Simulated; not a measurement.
G0W0 rungs for SnS2 (P6_3mc).

Symmetry: P6_3mc, No. 186, hexagonal system. Conventional cell: a = 3.633 Å, b = 3.633 Å, c = 11.430 Å, α = 90.00°, β = 90.00°, γ = 120.00°. Nearest to Sn lie 6 S at 2.56 Å. Nearest to S lie 3 Sn at 2.56 Å. Nearest to S lie 3 Sn at 2.56 Å. Farther neighbours and most contacts between anions are not listed.

```cif
data_structure
_symmetry_space_group_name_H-M 'P 1'
_symmetry_Int_Tables_number 1
_cell_length_a 3.6330
_cell_length_b 3.6330
_cell_length_c 11.4302
_cell_angle_alpha 90.000
_cell_angle_beta 90.000
_cell_angle_gamma 120.000
_cell_volume 130.65
loop_
_atom_site_label
_atom_site_type_symbol
_atom_site_fract_x
_atom_site_fract_y
_atom_site_fract_z
_atom_site_occupancy
Sn1 Sn 0.33333 0.66667 0.62510 1
Sn2 Sn 0.66667 0.33333 0.12510 1
S3 S 0.66667 0.33333 0.75324 1
S4 S 0.33333 0.66667 0.25324 1
S5 S 0.00000 0.00000 0.99666 1
S6 S 0.00000 0.00000 0.49666 1
```

The structure was relaxed with LDA. This is not the form that SnS2 usually takes at ambient conditions. The runs that relaxed it are not among those shown. PAW set soft_2, made with PBE.

Runs so far (start LDA, default PAW files, 6×6×2 mesh). Times are wall times on 1 × NVIDIA H100 80GB HBM3 (shared by 6 runs) with 3 threads of AMD EPYC 7R13 (Zen 3), shared host, good to a factor of about two.

| bands summed | cutoff (eV) | gap on the mesh (eV) | time |
| --- | --- | --- | --- |
| 163 | 60 | 1.662 | 16 s |
| 415 | 120 | 1.721 | 31 s |

What should the next rung give, with 865 bands and screening to 200 eV, and where is the limit?

The error falls about as one over the bands when the cutoff rises with them. A line through the two highest rungs given predicts 1.741 eV; the run gave 1.733 eV, close to it. The two highest rungs put the limit near 1.744 eV, the pair below near 1.759 eV; their difference is a rough measure of what is unsettled in bands and cutoff; the mesh is a separate error.

Gaps are over the mesh's points; an edge off the mesh would be missed. Limits: not at the basis limit; no spin-orbit coupling; coarse k mesh.

[Paths, hosts, dates, memory and timing lines, banners, echoed tables and standing remarks are left out of the program output.]

[Logs are printed without paths, hosts, clocks, repeated set-up lines and the standing remarks that a program may print on its own settings, such as how far it seeks lower states.]

[Runs of the session that timed out or met a known fault of the program may be left out.]

[Cells called generated may have been cut or substituted from an entry of the Crystallography Open Database or the Materials Project.]

[Hosts, paths, dates, database ids (printed as entryN), source tags and the programs' standing remarks are cut or masked in the printed files.]
